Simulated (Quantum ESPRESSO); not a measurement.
# Collinear magnetic orders of MnSb with Quantum ESPRESSO

Does MnSb prefer parallel or opposed moments, or none?

Calculated with Quantum ESPRESSO 7.5; PBE; plane waves with GBRV 1.5 PBE potentials, no spin-orbit coupling.

The database entry behind the starting cell differs from later determinations by our own check (a about 0.5 % long), so it need not match the best structure at ambient conditions.

## 1. The starting structure

Symmetry: P6_3/mmc, No. 194, hexagonal system. Conventional cell: a = 4.150 Å, b = 4.150 Å, c = 5.780 Å, α = 90.00°, β = 90.00°, γ = 120.00°. Nearest to Mn lie 6 Sb at 2.80 Å and 2 Mn at 2.89 Å. Sb has 6 Mn at 2.80 Å nearest. Farther neighbours are not listed.

As a file:

```cif
data_structure
_symmetry_space_group_name_H-M 'P6_3/mmc'
_symmetry_Int_Tables_number 194
_cell_length_a 4.1500
_cell_length_b 4.1500
_cell_length_c 5.7800
_cell_angle_alpha 90.000
_cell_angle_beta 90.000
_cell_angle_gamma 120.000
_cell_volume 86.21
loop_
_atom_site_label
_atom_site_type_symbol
_atom_site_symmetry_multiplicity
_atom_site_Wyckoff_symbol
_atom_site_fract_x
_atom_site_fract_y
_atom_site_fract_z
_atom_site_occupancy
Mn1 Mn 2 a 0.00000 0.00000 0.00000 1
Sb1 Sb 2 c 0.33333 0.66667 0.25000 1
```

The cell comes from the Crystallography Open Database.

## 2. Run 1 (ferro ++)

The signs are those of the starting moments on the seeded atoms, the atoms that are given a moment.

The input, pw.in:

```
&CONTROL
  calculation = 'scf'
  prefix = 'pwscf'
  outdir = './tmp'
  pseudo_dir = './pseudo'
  disk_io = 'nowf'
/
&SYSTEM
  ibrav = 0
  celldm(1) = 8
  nat = 4
  ntyp = 2
  ecutwfc = 40
  ecutrho = 280
  nbnd = 43
  occupations = 'smearing'
  smearing = 'fd'
  degauss = 0.00734986
  nspin = 2
  starting_magnetization(1) = 0.2333
  starting_magnetization(2) = 0
/
&ELECTRONS
  conv_thr = 8d-09
  electron_maxstep = 150
  mixing_beta = 0.3
/
ATOMIC_SPECIES
Mn     54.9380 mn_pbe_v1.5.uspp.F.UPF
Sb    121.7600 sb_pbe_v1.4.uspp.F.UPF
CELL_PARAMETERS alat
   0.9802954271496    0.0000000000000    0.0000000000000
  -0.4901477135748    0.8489607431240    0.0000000000000
   0.0000000000000    0.0000000000000    1.3653271250421
ATOMIC_POSITIONS crystal
Mn      0.0000000000    0.0000000000    0.0000000000
Mn      0.0000000000    0.0000000000    0.5000000000
Sb      0.3333333333    0.6666666667    0.2500000000
Sb      0.6666666667    0.3333333333    0.7500000000
K_POINTS automatic
8 8 8 0 0 0
```

The run is started by

```
$ OMP_NUM_THREADS=1 mpirun -n 2 pw.x -nk 2 -in pw.in > pw.out
```

Log:

```text
Program PWSCF v.7.5 starts

     Message from routine setup:
     using ibrav=0 with symmetry is DISCOURAGED, use correct ibrav instead

     K-points division:     npool     =       2
     Subspace diagonalization in iterative solution of the eigenvalue problem:

     G-vector sticks info
     --------------------
     sticks:   dense  smooth     PW     G-vecs:    dense   smooth      PW
     Sum        1189     673    199                46007    19843    3223

     Using Slab Decomposition

     bravais-lattice index     =            0
     lattice parameter (alat)  =       8.0000  a.u.
     unit-cell volume          =     581.7699 (a.u.)^3
     number of atoms/cell      =            4
     number of atomic types    =            2
     number of electrons       =        60.00
     number of Kohn-Sham states=           43
     kinetic-energy cutoff     =      40.0000  Ry
     charge density cutoff     =     280.0000  Ry
     scf convergence threshold =      8.0E-09
     mixing beta               =       0.3000
     number of iterations used =            8  plain     mixing
     Exchange-correlation=  SLA  PW   PBX  PBC
                           (   1   4   3   4   0   0   0)

     celldm(1)=   8.000000  celldm(2)=   0.000000  celldm(3)=   0.000000
     celldm(4)=   0.000000  celldm(5)=   0.000000  celldm(6)=   0.000000

     crystal axes: (cart. coord. in units of alat)
               a(1) = (   0.980295   0.000000   0.000000 )
               a(2) = (  -0.490148   0.848961   0.000000 )
               a(3) = (   0.000000   0.000000   1.365327 )

     reciprocal axes: (cart. coord. in units 2 pi/alat)
               b(1) = (  1.020101  0.588955 -0.000000 )
               b(2) = (  0.000000  1.177911  0.000000 )
               b(3) = (  0.000000 -0.000000  0.732425 )

     PseudoPot. # 1 for Mn read from file:
     mn_pbe_v1.5.uspp.F.UPF
     Pseudo is Ultrasoft + core correction, Zval = 15.0
     Generated by new atomic code, or converted to UPF format
     Using radial grid of  859 points,  6 beta functions with:
                l(1) =   0
                l(2) =   0
                l(3) =   1
                l(4) =   1
                l(5) =   2
                l(6) =   2
     Q(r) pseudized with  8 coefficients,  rinner =    0.950   0.950   0.950
                                                       0.950   0.950

     PseudoPot. # 2 for Sb read from file:
     sb_pbe_v1.4.uspp.F.UPF
     Pseudo is Ultrasoft + core correction, Zval = 15.0
     Generated by new atomic code, or converted to UPF format
     Using radial grid of  891 points,  6 beta functions with:
                l(1) =   0
                l(2) =   0
                l(3) =   1
                l(4) =   1
                l(5) =   2
                l(6) =   2
     Q(r) pseudized with  8 coefficients,  rinner =    1.350   1.350   1.350
                                                       1.350   1.350

     atomic species   valence    mass     pseudopotential
     Mn               15.00    54.93800     Mn( 1.00)
     Sb               15.00   121.76000     Sb( 1.00)

     Starting magnetic structure
     atomic species   magnetization
     Mn              0.233
     Sb              0.000

     24 Sym. Ops., with inversion, found (12 have fractional translation)

   Cartesian axes

     site n.     atom                  positions (alat units)
         1        Mn     tau(   1) = (   0.0000000   0.0000000   0.0000000  )
         2        Mn     tau(   2) = (   0.0000000   0.0000000   0.6826636  )
         3        Sb     tau(   3) = (  -0.0000000   0.5659738   0.3413318  )
         4        Sb     tau(   4) = (   0.4901477   0.2829869   1.0239953  )

     number of k points=    50  Fermi-Dirac smearing, width (Ry)=  0.0073
                       cart. coord. in units 2pi/alat
        k(    1) = (   0.0000000   0.0000000   0.0000000), wk =   0.0019531
        k(    2) = (   0.0000000   0.0000000   0.0915532), wk =   0.0039062
        k(    3) = (   0.0000000   0.0000000   0.1831063), wk =   0.0039062
        k(    4) = (   0.0000000   0.0000000   0.2746595), wk =   0.0039062
        k(    5) = (   0.0000000   0.0000000  -0.3662126), wk =   0.0019531
        [... 45 further k-points ...]

     Dense  grid:    46007 G-vectors     FFT dimensions: (  45,  45,  60)

     Smooth grid:    19843 G-vectors     FFT dimensions: (  32,  32,  48)

     Check: negative core charge=   -0.000030
     Generating pointlists ...
     new r_m :   0.2726 (alat units)  2.1811 (a.u.) for type    1
     new r_m :   0.2726 (alat units)  2.1811 (a.u.) for type    2

     Initial potential from superposition of free atoms

     starting charge      56.9998, renormalised to      60.0000
     Starting wfcs are   44 randomized atomic wfcs

     Self-consistent Calculation

     iteration #  1     ecut=    40.00 Ry     beta= 0.30
     Davidson diagonalization with overlap
     ethr =  1.00E-02,  avg # of iterations =  6.0

     total energy              =    -789.29479880 Ry
     estimated scf accuracy    <      11.38659989 Ry

     total magnetization       =     4.20 Bohr mag/cell
     absolute magnetization    =     4.49 Bohr mag/cell

     iteration #  2     ecut=    40.00 Ry     beta= 0.30
     Davidson diagonalization with overlap
     ethr =  1.00E-02,  avg # of iterations =  3.2

     total energy              =    -790.11360211 Ry
     estimated scf accuracy    <      17.09333773 Ry

     total magnetization       =     1.77 Bohr mag/cell
     absolute magnetization    =     2.31 Bohr mag/cell

     iteration #  3     ecut=    40.00 Ry     beta= 0.30
     Davidson diagonalization with overlap
     ethr =  1.00E-02,  avg # of iterations =  2.0

     total energy              =    -792.22398385 Ry
     estimated scf accuracy    <       0.68738171 Ry

     total magnetization       =     6.04 Bohr mag/cell
     absolute magnetization    =     6.54 Bohr mag/cell

     [... further iterations left out ...]

     iteration # 11     ecut=    40.00 Ry     beta= 0.30
     Davidson diagonalization with overlap
     ethr =  1.97E-09,  avg # of iterations =  2.9

     negative rho (up, down):  0.000E+00 1.372E-04

     total energy              =    -792.32483525 Ry
     estimated scf accuracy    <       0.00000310 Ry

     total magnetization       =     6.74 Bohr mag/cell
     absolute magnetization    =     7.64 Bohr mag/cell

     iteration # 12     ecut=    40.00 Ry     beta= 0.30
     Davidson diagonalization with overlap
     ethr =  1.97E-09,  avg # of iterations =  2.5

     negative rho (up, down):  0.000E+00 1.363E-04

     total energy              =    -792.32483593 Ry
     estimated scf accuracy    <       0.00000006 Ry

     total magnetization       =     6.74 Bohr mag/cell
     absolute magnetization    =     7.64 Bohr mag/cell

     iteration # 13     ecut=    40.00 Ry     beta= 0.30
     Davidson diagonalization with overlap
     ethr =  1.06E-10,  avg # of iterations =  2.0

     negative rho (up, down):  0.000E+00 1.374E-04

     total energy              =    -792.32483599 Ry
     estimated scf accuracy    <       0.00000001 Ry

     total magnetization       =     6.74 Bohr mag/cell
     absolute magnetization    =     7.64 Bohr mag/cell

     iteration # 14     ecut=    40.00 Ry     beta= 0.30
     Davidson diagonalization with overlap
     ethr =  2.35E-11,  avg # of iterations =  2.4

     negative rho (up, down):  0.000E+00 1.371E-04

     Magnetic moment per site  (integrated on atomic sphere of radius R)
     atom   1 (R=0.273)  charge= 13.7154  magn=  3.4570
     atom   2 (R=0.273)  charge= 13.7154  magn=  3.4570
     atom   3 (R=0.273)  charge= 12.4826  magn= -0.1286
     atom   4 (R=0.273)  charge= 12.4826  magn= -0.1286

     End of self-consistent calculation

     Number of k-points >= 100: set verbosity='high' to print the bands.

     the Fermi energy is    12.1447 ev

!    total energy              =    -792.32483603 Ry
     estimated scf accuracy    <          3.8E-09 Ry
     smearing contrib. (-TS)   =      -0.00546048 Ry
     internal energy E=F+TS    =    -792.31937555 Ry

     The total energy is F=E-TS. E is the sum of the following terms:
     one-electron contribution =    -398.86610157 Ry
     hartree contribution      =     228.85571462 Ry
     xc contribution           =    -141.46801716 Ry
     ewald contribution        =    -480.84097145 Ry

     total magnetization       =     6.74 Bohr mag/cell
     absolute magnetization    =     7.64 Bohr mag/cell

     convergence has been achieved in  14 iterations

=------------------------------------------------------------------------------=
   JOB DONE.
=------------------------------------------------------------------------------=
```

Wall time 2 min (2 MPI ranks of Arm Neoverse V1, shared host); peak memory 0.47 GiB; 4.1 min of CPU time.

Spin moment in the atom's sphere by atom:

```csv
atom,spin moment in the atom's sphere (μB)
Mn1,3.46
Mn2,3.46
Sb3,-0.13
Sb4,-0.13
```

Read from the output:

```
smearing term TS       : 0.07429 eV
magnetization          : 6.738 μB
absolute magnetization : 7.641 μB
final state            : ferromagnetic
```

## 3. Run 2 (antiferro +−)

pw.in: that of step 2 with these lines changed.

```diff
@@ -11,6 +11,6 @@
   nat = 4
-  ntyp = 2
+  ntyp = 3
   ecutwfc = 40
   ecutrho = 280
-  nbnd = 43
+  nbnd = 39
   occupations = 'smearing'
@@ -20,3 +20,4 @@
   starting_magnetization(1) = 0.2333
-  starting_magnetization(2) = 0
+  starting_magnetization(2) = -0.2333
+  starting_magnetization(3) = 0
 /
@@ -28,3 +29,4 @@
 ATOMIC_SPECIES
-Mn     54.9380 mn_pbe_v1.5.uspp.F.UPF
+Mn1    54.9380 mn_pbe_v1.5.uspp.F.UPF
+Mn2    54.9380 mn_pbe_v1.5.uspp.F.UPF
 Sb    121.7600 sb_pbe_v1.4.uspp.F.UPF
@@ -35,4 +37,4 @@
 ATOMIC_POSITIONS crystal
-Mn      0.0000000000    0.0000000000    0.0000000000
-Mn      0.0000000000    0.0000000000    0.5000000000
+Mn1     0.0000000000    0.0000000000    0.0000000000
+Mn2     0.0000000000    0.0000000000    0.5000000000
 Sb      0.3333333333    0.6666666667    0.2500000000
```

Log:

```text
[banner, memory and clock lines left out]
Program PWSCF v.7.5 starts

     Message from routine setup:
     using ibrav=0 with symmetry is DISCOURAGED, use correct ibrav instead

     bravais-lattice index     =            0
     lattice parameter (alat)  =       8.0000  a.u.
     unit-cell volume          =     581.7699 (a.u.)^3
     number of atoms/cell      =            4
     number of atomic types    =            3
     number of electrons       =        60.00
     number of Kohn-Sham states=           39
     kinetic-energy cutoff     =      40.0000  Ry
     charge density cutoff     =     280.0000  Ry
     scf convergence threshold =      8.0E-09
     mixing beta               =       0.3000
     number of iterations used =            8  plain     mixing
     Exchange-correlation=  SLA  PW   PBX  PBC
                           (   1   4   3   4   0   0   0)

     celldm(1)=   8.000000  celldm(2)=   0.000000  celldm(3)=   0.000000
     celldm(4)=   0.000000  celldm(5)=   0.000000  celldm(6)=   0.000000

     crystal axes: (cart. coord. in units of alat)
               a(1) = (   0.980295   0.000000   0.000000 )
               a(2) = (  -0.490148   0.848961   0.000000 )
               a(3) = (   0.000000   0.000000   1.365327 )

     reciprocal axes: (cart. coord. in units 2 pi/alat)
               b(1) = (  1.020101  0.588955 -0.000000 )
               b(2) = (  0.000000  1.177911  0.000000 )
               b(3) = (  0.000000 -0.000000  0.732425 )

     PseudoPot. # 1 for Mn read from file:
     mn_pbe_v1.5.uspp.F.UPF
     Pseudo is Ultrasoft + core correction, Zval = 15.0

     PseudoPot. # 2 for Mn read from file:
     mn_pbe_v1.5.uspp.F.UPF
     Pseudo is Ultrasoft + core correction, Zval = 15.0

     PseudoPot. # 3 for Sb read from file:
     sb_pbe_v1.4.uspp.F.UPF
     Pseudo is Ultrasoft + core correction, Zval = 15.0

     atomic species   valence    mass     pseudopotential
     Mn1              15.00    54.93800     Mn( 1.00)
     Mn2              15.00    54.93800     Mn( 1.00)
     Sb               15.00   121.76000     Sb( 1.00)

     Starting magnetic structure
     atomic species   magnetization
     Mn1             0.233
     Mn2            -0.233
     Sb              0.000

     12 Sym. Ops., with inversion, found

   Cartesian axes

     site n.     atom                  positions (alat units)
         1        Mn1    tau(   1) = (   0.0000000   0.0000000   0.0000000  )
         2        Mn2    tau(   2) = (   0.0000000   0.0000000   0.6826636  )
         3        Sb     tau(   3) = (  -0.0000000   0.5659738   0.3413318  )
         4        Sb     tau(   4) = (   0.4901477   0.2829869   1.0239953  )

     number of k points=    65  Fermi-Dirac smearing, width (Ry)=  0.0073
                       cart. coord. in units 2pi/alat
        k(    1) = (   0.0000000   0.0000000   0.0000000), wk =   0.0019531
        k(    2) = (   0.0000000   0.0000000   0.0915532), wk =   0.0039062
        k(    3) = (   0.0000000   0.0000000   0.1831063), wk =   0.0039062
        k(    4) = (   0.0000000   0.0000000   0.2746595), wk =   0.0039062
        k(    5) = (   0.0000000   0.0000000  -0.3662126), wk =   0.0019531
        [... 60 further k-points ...]

     Dense  grid:    46007 G-vectors     FFT dimensions: (  45,  45,  60)

     Smooth grid:    19843 G-vectors     FFT dimensions: (  32,  32,  45)

     Check: negative core charge=   -0.000030
     Generating pointlists ...
     new r_m :   0.2726 (alat units)  2.1811 (a.u.) for type    1
     new r_m :   0.2726 (alat units)  2.1811 (a.u.) for type    2
     new r_m :   0.2726 (alat units)  2.1811 (a.u.) for type    3

     Initial potential from superposition of free atoms

     starting charge      56.9998, renormalised to      60.0000
     Starting wfcs are   44 randomized atomic wfcs

     Self-consistent Calculation

     iteration #  1     ecut=    40.00 Ry     beta= 0.30
     Davidson diagonalization with overlap
     ethr =  1.00E-02,  avg # of iterations =  3.7

     total energy              =    -789.57547209 Ry
     estimated scf accuracy    <      10.75716323 Ry

     total magnetization       =    -0.00 Bohr mag/cell
     absolute magnetization    =     4.62 Bohr mag/cell

     iteration #  2     ecut=    40.00 Ry     beta= 0.30
     Davidson diagonalization with overlap
     ethr =  1.00E-02,  avg # of iterations =  3.9

     total energy              =    -790.25194719 Ry
     estimated scf accuracy    <      15.29075547 Ry

     total magnetization       =    -0.01 Bohr mag/cell
     absolute magnetization    =     2.61 Bohr mag/cell

     [... further iterations left out ...]

     iteration # 16     ecut=    40.00 Ry     beta= 0.30
     Davidson diagonalization with overlap
     ethr =  4.68E-11,  avg # of iterations =  1.1

     negative rho (up, down):  2.094E-05 2.101E-05

     total energy              =    -792.30930237 Ry
     estimated scf accuracy    <       0.00000002 Ry

     total magnetization       =     0.00 Bohr mag/cell
     absolute magnetization    =     7.35 Bohr mag/cell

     iteration # 17     ecut=    40.00 Ry     beta= 0.30
     Davidson diagonalization with overlap
     ethr =  2.93E-11,  avg # of iterations =  2.2

     negative rho (up, down):  2.100E-05 2.103E-05

     Magnetic moment per site  (integrated on atomic sphere of radius R)
     atom   1 (R=0.273)  charge= 13.7179  magn=  3.3969
     atom   2 (R=0.273)  charge= 13.7179  magn= -3.3968
     atom   3 (R=0.273)  charge= 12.4775  magn=  0.0000
     atom   4 (R=0.273)  charge= 12.4775  magn=  0.0000

     End of self-consistent calculation

     Number of k-points >= 100: set verbosity='high' to print the bands.

     the Fermi energy is    12.0996 ev

!    total energy              =    -792.30930238 Ry
     estimated scf accuracy    <          1.3E-09 Ry
     smearing contrib. (-TS)   =      -0.00871217 Ry
     internal energy E=F+TS    =    -792.30059021 Ry

     The total energy is F=E-TS. E is the sum of the following terms:
     one-electron contribution =    -398.81956340 Ry
     hartree contribution      =     228.80563749 Ry
     xc contribution           =    -141.44569285 Ry
     ewald contribution        =    -480.84097145 Ry

     total magnetization       =     0.00 Bohr mag/cell
     absolute magnetization    =     7.35 Bohr mag/cell

     convergence has been achieved in  17 iterations
```

Elapsed: 2.7 min, on 2 MPI ranks; peak memory 0.51 GiB.

Spin moment in the atom's sphere by atom:

```csv
atom,spin moment in the atom's sphere (μB)
Mn1,3.40
Mn2,-3.40
Sb3,0.00
Sb4,0.00
```

This step gave:

```
smearing term TS       : 0.1185 eV
magnetization          : 0 μB
absolute magnetization : 7.352 μB
final state            : antiferromagnetic
```

[end of part 1 of 2]

[Logs and program files are shortened in this print: banners, set-up blocks, solver, clock and traceback lines can be left out without a mark of their own.]

[Logs are printed without paths, hosts, clocks, repeated set-up lines and the standing remarks that a program may print on its own settings, such as how far it seeks lower states.]

[Hosts, paths, dates, database ids (printed as entryN), source tags and the programs' standing remarks are cut or masked in the printed files.]

[Where a cell is said to come from a database of computed structures, the database is the Materials Project.]
